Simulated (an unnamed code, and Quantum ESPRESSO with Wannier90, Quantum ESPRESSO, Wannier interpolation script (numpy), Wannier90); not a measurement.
**AlFe3: Hall conductivities by two programs**

The same cell of AlFe3 goes through two programs. Which numbers are robust?

Method: PBE, plane waves, spinors with spin–orbit coupling; Wannier interpolation, in the unnamed code, and Quantum ESPRESSO with Wannier90.

**1. Starting point**

The structure is cubic, space group Fm-3m (No. 225). Conventional cell: a = 5.774 Å, b = 5.774 Å, c = 5.774 Å, α = 90.00°, β = 90.00°, γ = 90.00°. Nearest to Al lie 8 Fe at 2.50 Å. Fe has 8 Fe at 2.50 Å nearest. Nearest to Fe lie 4 Al at 2.50 Å and 4 Fe at 2.50 Å. Farther neighbours are not listed.

The cell is taken from the Materials Project. The cell comes from a database of computed structures and need not be a phase that has been made.

**2. The state with spin–orbit coupling, the unnamed code**

Without spin–orbit coupling the anomalous Hall conductivity of a collinear magnet vanishes, so the run uses two-component states. It also sets the energy scale for the windows of the Wannier step. With the coupling on, the direction of the moments lowers the symmetry and decides which components may be finite. A path through the zone is solved too, as a test for the model.

Starting order: parallel moments, majority spin along (0.58, 0.58, 0.58).

The input, input.yaml:

```yaml
crystal:
  lattice:
    - [0.0, 2.8871421494, 2.8871421494]
    - [2.8871421494, 0.0, 2.8871421494]
    - [2.8871421494, 2.8871421494, 0.0]
  atoms:
    - { symbol: Al, position: [0.0, 0.0, 0.0] }
    - { symbol: Fe, position: [0.5, 0.5, 0.5], spin: 2.8, spin_axis: [0.57735027, 0.57735027, 0.57735027] }
    - { symbol: Fe, position: [0.25, 0.25, 0.25], spin: 2.8, spin_axis: [0.57735027, 0.57735027, 0.57735027] }
    - { symbol: Fe, position: [0.75, 0.75, 0.75], spin: 2.8, spin_axis: [0.57735027, 0.57735027, 0.57735027] }
kpoints:
  mp_grid: { grid: [6, 6, 6] }
  band_path:
    path:
      - [0.0, 0.0, 0.0]
      - [0.5, 0.0, 0.5]
      - [0.625, 0.25, 0.625]
      - [0.375, 0.375, 0.75]
      - [0.0, 0.0, 0.0]
      - [0.5, 0.5, 0.5]
    npoints: 15
scf:
  occupations: { method: fermi_dirac, width: 0.05 }
  n_extra_bands: 37
  max_iter: 120
hamiltonian:
  xc: pbe
  pseudopotentials: { kind: nc_fr }
magnetization:
  noncollinear: true
  spin_orbit: true
basis:
  ecutwfc: 980.0
output:
  write_bands: true
  eigenvalues: true
checkpoint:
  write: ck
```

Launch:

```
> dft run input.yaml --threads 8 --pin off --max-ram 16384MiB --backend cpu --events-out ev --progress --plain --runs-dir out
```

Numbers of over 12 decimals in the logs are rounded to 6 here.

What it wrote:

```text
Warning: basis.ecutwfc = 980 eV is below the records' recommended 1224.512381 eV, and the density's cutoff is lower with it unless basis.ecutrho_ratio is high enough to keep the records' density cutoff: compare with a run at a higher cutoff
scf.n_extra_bands = 37 over 51 filled bands (N_el = 51.0): the run solves 88 bands
Engine: dft, aarch64-unknown-linux-gnu
Pseudopotentials: kind: nc_fr
[...]
k-point 0: bands = [... 47 lower, 14.9725, 14.9725, 16.7778, 16.8029, 16.8260, 17.5126, 17.5126, 17.6259, ... 33 higher]
  k-point 1: bands = [... 47 lower, 15.0210, 15.0249, 16.4619, 16.5667, 16.5741, 17.5037, 17.5091, 17.5877, ... 33 higher]
  k-point 2: bands = [... 47 lower, 14.9843, 14.9860, 16.0175, 16.0680, 16.0897, 16.2323, 17.3630, 17.3686, ... 33 higher]
  k-point 31: bands = [... 47 lower, 14.9140, 14.9372, 15.3586, 15.5992, 15.7598, 15.7985, 17.2431, 17.2438, ... 33 higher]
[key lines of the parts left out:]
SCF converged after 17 iterations
Magnetization: |M| = 6.4194 μB,  M = (+3.7062, +3.7062, +3.7062) μB
Free energy (F): -10293.944072 eV
Fermi energy:    15.844387 eV
```

Elapsed: 90 s, on 8 threads of Arm Neoverse N1, shared host; peak memory 2 GiB; 12 min of CPU time.

Read from the output:

```yaml
fermi_energy: 15.84 eV
magnetization: 6.419 μB
```

The run ends ferromagnetic, in the typed pattern.

The cutoff lies under the one recommended for these potentials, to save time; total energies need not be converged at it.

**3. The Wannier set**

Hall sums need up to millions of k-points, far too many to solve directly. Wannier functions carry the Hamiltonian from a coarse mesh to any point. States in the frozen window are kept exactly on the mesh, and the wide outer window gives the s and p orbitals states to project on.

Trial orbitals: Al 3s, Al 3p, Fe 4s, Fe 4p and Fe 3d (62 spinor functions). The windows are counted from the Fermi energy of the run before: outer to 47.4 eV above it, frozen to 3.0 eV.

input.yaml, the sections that differ from step 2:

```yaml
kpoints:
  mp_grid: { grid: [6, 6, 6] }
checkpoint:
  read: ck
  post_process_only: true
output:
  wannier:
    kmesh: [4, 4, 4]
    projections:
      - { species: Al, l: s, shell: 3 }
      - { species: Al, l: p, shell: 3 }
      - { species: Fe, l: s, shell: 4 }
      - { species: Fe, l: p, shell: 4 }
      - { species: Fe, l: d, shell: 3 }
    seedname: w
    disentanglement:
      window: [6.06, 63.22]
      frozen_window: [6.06, 18.84]
      conv_tol: 1.0e-07
      mix: 1.0
    minimise: true
    conv_tol: 1.0e-05
    max_iter: 1500
    write_tb: true
    ahc: { kmesh: [16, 16, 16], sigma_tolerance_s_per_cm: 25.0 }
# crystal, scf, hamiltonian, magnetization, basis: as in step 2
```

What it wrote:

```text
[...]
Fe: the file doesn't list 4p, so it is added from the neutral free atom
[...]
Crystal: 4 atoms, lattice volume = 48.132 Å³
Basis set: ecut = 980 eV, 3383 PW (Γ)
Bands: 88, of which v1, the nominal top of the filled ones, is band 51 counted from 1 (50 counted from 0)
Symmetry: 6 space group operations + 6 with time reversal
[...]
k-points: 32 of 216 (time reversal used)
[...]
WARN: <dir> 1954 periodic images of 1930 elements of H(R) lie 4.88e-4 to 1.95e-3 Å beyond their element's nearest image, near the 9.77e-4 Å window within which an element is shared among its images; whether they share it moves the interpolated H(k) by 3.1e-2 eV (Frobenius norm, root mean square over the Brillouin zone); at the model's own mesh points H(k) does not change
[key lines of the parts left out:]
Magnetization: |M| = 6.4194 μB,  M = (+3.7062, +3.7062, +3.7062) μB
Free energy (F): -10293.944072 eV
Fermi energy:    15.844387 eV
```

Elapsed: 6.5 min, on 8 threads; peak memory 3.5 GiB.

Read from the output:

| Property | Result |
| --- | --- |
| gauge-invariant spread | 36.67 Å² |
| total spread | 45.30 Å² |
| line searches of the spread | 193 |
| subspace iterations | 153 |
| mean miss of frozen states between mesh points | 0.01409 eV |

The run warns that some states missed the solver's threshold; the test on the path below shows whether that reached the model.

**4. Berry-phase sums**

Now the model is summed over the zone. Several meshes show the convergence; the finer ones use the symmetry of the state to skip equivalent points.

A script picks the subspace from the projections, lowers the spread by a short descent, and takes spin and orbital operators from the orthonormalised projections. Pairs of states closer than 0.02 eV are damped in the spin and orbital sums (the key broadening serves the optics alone). Meshes are rounded to multiples of the Wannier mesh, and the results are averaged over the point group, which imposes its zeros and equalities. The tops of the windows are set anew from the energies on the Wannier mesh. The key l_leaves_out drops the listed p shells from the orbital operator. Vectors are given as (σ_yz, σ_zx, σ_xy). The axis is that of the majority spin, which the programs print as a positive magnetization (up less down electrons); the magnetic moment of electrons points against their spin, so papers that count along it give the other sign.

The input, berry.in:

```
seed = w
model = projections
fermi_energy = 15.84439
temperature = 300
threads = 8
electrons = 27
moments = -0.034 -0.034 -0.034  1.367 1.367 1.367  1.177 1.177 1.177  1.177 1.177 1.177
meshes = 20 20 20  40 40 40  64 64 64
reduce_mesh = true
outer_window = 6.06 63.08
frozen_window = 6.06 18.84
subspace_iterations = 15
spread_steps = 150
start = atomic
l_leaves_out = 6 7 8  # p shells of the metals
broadening = 0.1
plane = -0.0 -0.5 -0.5  0 1 0  0 0 1
plane_points = 61
node_window = 0.2
node_mesh = 10
tight_binding_limit = true
bands_file = bands.tsv
path = 0 0 0  0.5 0 0.5  0.625 0.25 0.625  0.375 0.375 0.75  0 0 0  0.5 0.5 0.5
check_window = 1.5
```

Launch:

```
> python berry.py berry.in
```

What it wrote:

```text
Wannier interpolation of Berry-phase quantities

 bands 166, functions 62, k-points 64 (4 4 4), neighbours 8
 states in the outer window: 123 to 141; frozen: 32 to 38
 subspace: Omega_I = 37.1160 A^2 after 15 iterations; least singular value of the projections 8.80e-02; spread descent 150 steps; share on the trial orbitals 0.9845
 total spread 47.6197 A^2
   n      centre (A)                     spread (A^2)
   1   -0.3038   -0.2127    0.3636     0.9782
   2   -0.4219   -0.2055    0.2250     0.9769
   3   -0.1574   -0.1575   -0.4687     0.9795
   4   -0.0029   -0.1129   -0.5018     0.9803
   5    0.4926   -0.1454    0.0785     0.9778
   6    0.4261   -0.2016    0.2184     0.9756
[...]
sums are averaged over 12 operations of the point group (6 with time reversal)
 Fermi level of the model for 27 electrons at 300 K: 15.8137 eV (-31 meV from the typed one)

 bands on the path within 1.5 eV of the Fermi level: miss against the run's own, r.m.s. 12.7 meV, largest 120 meV (2148 levels)
 model ready after 134 s

 anomalous Hall conductivity at the Fermi level (S/cm)
   mesh            T = 0: yz          zx          xy    |  T: yz          zx          xy       seconds   points summed
   20   20   20       -355.4      -355.4      -355.4  |      -366.2      -366.2      -366.2      22.7      8000
   40   40   40       -307.8      -307.8      -307.8  |      -331.2      -331.2      -331.2      22.3      7424
   64   64   64       -340.5      -340.5      -340.5  |      -345.3      -345.3      -345.3      74.8     26688
 mesh 20 20 20: spin Hall z:xy x:yz y:zx      22.2      22.2      22.2; orbital    1968.7    1968.7    1968.7; Nernst  -1.900  -1.900  -1.900
 mesh 40 40 40: spin Hall z:xy x:yz y:zx      19.0      19.0      19.0; orbital    1961.1    1961.1    1961.1; Nernst  -2.100  -2.100  -2.100
 mesh 64 64 64: spin Hall z:xy x:yz y:zx      17.6      17.6      17.6; orbital    1962.7    1962.7    1962.7; Nernst  -2.194  -2.194  -2.194
 without the off-diagonal position elements, mesh 40 40 40, at T:      -331.5      -331.5      -331.5
 largest part removed by the averaging on the shifted mesh 20 20 20 (noise of model and mesh): ahc 11, shc 46, ohc 57

 at the Fermi level, T = 300 K: states below 27.000, density of states 4.191 /eV a cell
 anomalous Nernst conductivity yz zx xy (A/(m K)):    -2.194    -2.194    -2.194
 plasma energies xx yy zz (eV):    4.559    4.559    4.559
 spin moment of the model (muB):    3.727    3.727    3.727
 orbital moment about the atoms (muB):   0.1254   0.1254   0.1254
 spin Hall conductivity ((hbar/e) S/cm); rows current, columns field
   x         0.0      -70.2       70.2
           125.5      -17.6       17.6
          -125.5      -17.6       17.6
   y        17.6     -125.5      -17.6
            70.2        0.0      -70.2
            17.6      125.5      -17.6
   z       -17.6       17.6      125.5
           -17.6       17.6     -125.5
           -70.2       70.2        0.0
 orbital (atom-centred) Hall conductivity ((hbar/e) S/cm); rows current, columns field
   x         0.0        3.4       -3.4
             6.6      -11.5     1962.7
            -6.6    -1962.7       11.5
   y        11.5       -6.6    -1962.7
            -3.4        0.0        3.4
          1962.7        6.6      -11.5
   z       -11.5     1962.7        6.6
         -1962.7       11.5       -6.6
             3.4       -3.4        0.0
[...]
curvature map on 61 x 61 points: largest |Omega| x y z (A^2)      450.5      884.5      812.0

 touching points of neighbouring bands within 0.2 eV: 40 found (48 s; the search isn't exhaustive)
    k (fractional)              lower band  E-EF (eV)  Chern number
  -0.2618   0.3291   0.0038       26      -0.185 line or unresolved
   0.3322  -0.2540   0.0054       26      -0.186 line or unresolved
   0.2019   0.4301  -0.0206       27      -0.038 line or unresolved
   0.3315   0.4103  -0.1592       29       0.020 line or unresolved
   0.0111  -0.3947   0.0080       28       0.087 line or unresolved
   0.0164   0.0173  -0.4191       28       0.029 line or unresolved
  -0.3929   0.0120   0.0067       28       0.092 line or unresolved
   0.4315   0.2061  -0.0188       27      -0.038 line or unresolved
   0.1998  -0.0179   0.4316       27      -0.040 line or unresolved
   0.1225   0.4777  -0.4498       27      -0.142 line or unresolved
  -0.0105   0.1986   0.4343       27      -0.042 line or unresolved
  -0.3064   0.1944   0.4308       29       0.007 line or unresolved
   0.0031   0.4069  -0.2004       27      -0.172 line or unresolved
   0.4033   0.0026  -0.2039       27      -0.173 line or unresolved
   0.4581  -0.4633   0.1103       27      -0.123 line or unresolved
   0.0000   0.3143  -0.2901       26      -0.186 line or unresolved
   0.3118  -0.0014  -0.2927       26      -0.186 line or unresolved
  -0.0386   0.4182   0.3595       27       0.006 line or unresolved
   0.4185  -0.0389   0.3585       27       0.004 line or unresolved
  -0.3097   0.0023   0.2947       26      -0.186 line or unresolved
   0.0011  -0.3142   0.2903       26      -0.186 line or unresolved
   0.2555  -0.1192  -0.2950       27      -0.096 line or unresolved
  -0.1253   0.2518  -0.2872       27      -0.079 line or unresolved
   0.4773   0.4026  -0.0546       29      -0.020 line or unresolved
  -0.4099  -0.0025   0.1974       27      -0.170 line or unresolved
  -0.1919  -0.1926   0.2408       27      -0.019 line or unresolved
   0.4401  -0.2290   0.2708       29      -0.043 line or unresolved
  -0.0086   0.4721   0.4189       29       0.021 line or unresolved
   0.4316   0.4316  -0.4513       28      -0.061       +1
   0.4715  -0.0111   0.4171       29       0.020 line or unresolved
  -0.0032  -0.4032   0.2044       27      -0.174 line or unresolved
   0.4011   0.4800  -0.0546       29      -0.024 line or unresolved
   0.4012  -0.0566   0.4798       29      -0.025 line or unresolved
   0.0174   0.4354   0.4852       29       0.020 line or unresolved
  -0.2013  -0.4306   0.0191       27      -0.037 line or unresolved
   0.3002  -0.0943  -0.0956       27       0.089 line or unresolved
  -0.1046   0.2950  -0.1065       27       0.072 line or unresolved
  -0.4482   0.4316   0.4319       28      -0.059       +1
   0.4326  -0.4474   0.4321       28      -0.060       +1
  -0.4283  -0.1971   0.0226       27      -0.037 line or unresolved

 done after 349 s
```

Run time: 5.8 min. Hardware: 8 threads; peak memory 1.1 GiB; 22 min of CPU time.

Counting electrons on the dense mesh moves the Fermi energy by -31 meV from the typed one; the mesh and smearing of the self-consistent run and the miss of the model all enter. All sums of the script use the moved value.

The model follows the run's bands within 1.5 eV of the Fermi energy to 13 meV r.m.s. and 120 meV at worst, inside the 50 and 400 meV that were set as limits.

On the meshes from coarse to fine the Hall conductivity along the spin axis at 300 K reads -634, -574 and -598 S/cm. The last step changes it by about 4 %.

T = 300 K, mesh [64, 64, 64]. The anomalous Hall conductivity, yz = zx = xy by shift of the Fermi energy, zero at the neutral filling:

```csv
shift of the Fermi energy (eV),"anomalous Hall conductivity, yz = zx = xy (S/cm)"
-1.50,-251
-1.40,-176
-1.30,188
-1.20,-61
-1.10,-279
-1.00,-22
-0.90,-37.5
-0.80,-238
-0.65,-681
-0.55,-856
-0.45,-526
-0.35,-483
-0.25,-225
-0.15,-350
-0.05,-475
0.00,-345
0.05,-179
0.15,-37.2
0.25,-23.3
0.35,-22.9
0.45,-40.5
0.55,-103
0.65,-65
0.80,-10.7
0.90,-17.8
1.00,-45
1.10,-81.1
1.20,-139
1.30,-173
1.40,-187
1.50,-132
```

**5. The state with spin–orbit coupling, Quantum ESPRESSO**

The second program starts from the same cell and the same pattern of moments (typed as fractions of the valence charge, somewhat larger).

Starting order: parallel moments, majority spin along (0.58, 0.58, 0.58).

The input, scf.in:

```
&control
  calculation = 'scf', prefix = 'w', outdir = './tmp', pseudo_dir = './pseudo'
/
&system
  ibrav = 0, nat = 4, ntyp = 2
  ecutwfc = 77
  occupations = 'smearing', smearing = 'fd', degauss = 0.003675
  nbnd = 89
  noncolin = .true., lspinorb = .true.
  starting_magnetization(2) = 0.262, angle1(2) = 54.7356, angle2(2) = 45.0000
/
&electrons
  conv_thr = 1e-09, mixing_beta = 0.4, mixing_mode = 'plain', electron_maxstep = 100
/
CELL_PARAMETERS angstrom
 0.00000000 2.88714215 2.88714215
 2.88714215 0.00000000 2.88714215
 2.88714215 2.88714215 0.00000000
ATOMIC_SPECIES
 Al 1.0 Al.upf
 Fe 1.0 Fe.upf
ATOMIC_POSITIONS crystal
 Al 0.00000000 0.00000000 0.00000000
 Fe 0.50000000 0.50000000 0.50000000
 Fe 0.25000000 0.25000000 0.25000000
 Fe 0.75000000 0.75000000 0.75000000
K_POINTS automatic
 6 6 6 0 0 0
```

Launch:

```
> OMP_NUM_THREADS=1 mpirun -n 8 pw.x -nk 8 -in scf.in > scf.out
```

What it wrote:

```text
[excerpt: banner, timings and solver notes left out]
Program PWSCF v.7.5 starts
     bravais-lattice index     =            0
     lattice parameter (alat)  =       7.7158  a.u.
     unit-cell volume          =     324.8113 (a.u.)^3
     number of atoms/cell      =            4
     number of atomic types    =            2
     number of electrons       =        51.00
     number of Kohn-Sham states=           89
[...]
Called by *egterg:
     Called by h_psi:
     General routines
     Parallel routines
=------------------------------------------------------------------------------=
   JOB DONE.
=------------------------------------------------------------------------------=
=------------------------------------------------------------------------------=
   JOB DONE.
=------------------------------------------------------------------------------=
[key lines of the parts left out:]
total magnetization       =     3.70     3.70     3.70 Bohr mag/cell
!    total energy              =    -756.61659006 Ry
the Fermi energy is    15.8445 ev
convergence has been achieved in  14 iterations
```

This step gave:

```
Fermi energy           : 15.84 eV
magnetization          : 3.7, 3.7, 3.7 μB
absolute magnetization : 7.18 μB
```

The run ends ferromagnetic, in the typed pattern.

**6. Non-self-consistent run**

This interface needs every point of a uniform mesh, without symmetry, and many empty states for the outer window.

The input, nscf.in:

```
&control
  calculation = 'nscf', prefix = 'w', outdir = './tmp', pseudo_dir = './pseudo', verbosity = 'low'
/
&system
  ibrav = 0, nat = 4, ntyp = 2
  ecutwfc = 77
  occupations = 'smearing', smearing = 'fd', degauss = 0.003675
  nbnd = 150
  noncolin = .true., lspinorb = .true.
  starting_magnetization(2) = 0.262, angle1(2) = 54.7356, angle2(2) = 45.0000
  nosym = .true., noinv = .true.
/
&electrons
  conv_thr = 1e-09, mixing_beta = 0.4, mixing_mode = 'plain', electron_maxstep = 100, diago_full_acc = .true.
/
CELL_PARAMETERS angstrom
 0.00000000 2.88714215 2.88714215
 2.88714215 0.00000000 2.88714215
 2.88714215 2.88714215 0.00000000
ATOMIC_SPECIES
 Al 1.0 Al.upf
 Fe 1.0 Fe.upf
ATOMIC_POSITIONS crystal
 Al 0.00000000 0.00000000 0.00000000
 Fe 0.50000000 0.50000000 0.50000000
 Fe 0.25000000 0.25000000 0.25000000
 Fe 0.75000000 0.75000000 0.75000000
K_POINTS crystal
64
 0.0000000000 0.0000000000 0.0000000000 0.01562500
 0.0000000000 0.0000000000 0.2500000000 0.01562500
 0.0000000000 0.0000000000 0.5000000000 0.01562500
 ... (the rest of the uniform mesh)
```

Launch:

```
> OMP_NUM_THREADS=1 mpirun -n 8 pw.x -nk 8 -in nscf.in > nscf.out
```

What it wrote:

```text
[excerpt: banner, timings and solver notes left out]
[banner, memory and clock lines left out]
     bravais-lattice index     =            0
     lattice parameter (alat)  =       7.7158  a.u.
     unit-cell volume          =     324.8113 (a.u.)^3
     number of atoms/cell      =            4
     number of atomic types    =            2
     number of electrons       =        51.00
     number of Kohn-Sham states=          150
     kinetic-energy cutoff     =      77.0000  Ry
     charge density cutoff     =     308.0000  Ry
[...]
48.4981  48.8072  49.2489  49.2897  49.4533  49.4889  50.5334  51.0466
    51.2908  51.3237  51.5545  51.5850  52.1944  52.3984  54.1528  54.2287
    54.6200  54.6633  54.7368  54.9373  55.7984  55.8261  55.9405  55.9685
    56.4079  56.7153  59.2464  59.3057  59.6047  59.6552  59.9246  60.0759
    60.0761  60.1023  60.4221  60.5170  60.5234  60.8254
     the Fermi energy is    15.7731 ev
     (compare with:    15.8445 eV, computed in scf)
     XML data file, pseudopotentials, collected wavefunctions
```

(Continued in part 2 of 2.)

[Logs and program files are shortened in this print: banners, set-up blocks, solver, clock and traceback lines can be left out without a mark of their own.]

[Logs are printed without paths, hosts, clocks, repeated set-up lines and the standing remarks that a program may print on its own settings, such as how far it seeks lower states.]

[Hosts, paths, dates, database ids (printed as entryN), source tags and the programs' standing remarks are cut or masked in the printed files.]

[Where a cell is said to come from a database of computed structures, the database is the Materials Project.]

[Lattice constants of own cells that a recipe calls measured were typed without a cited source.]
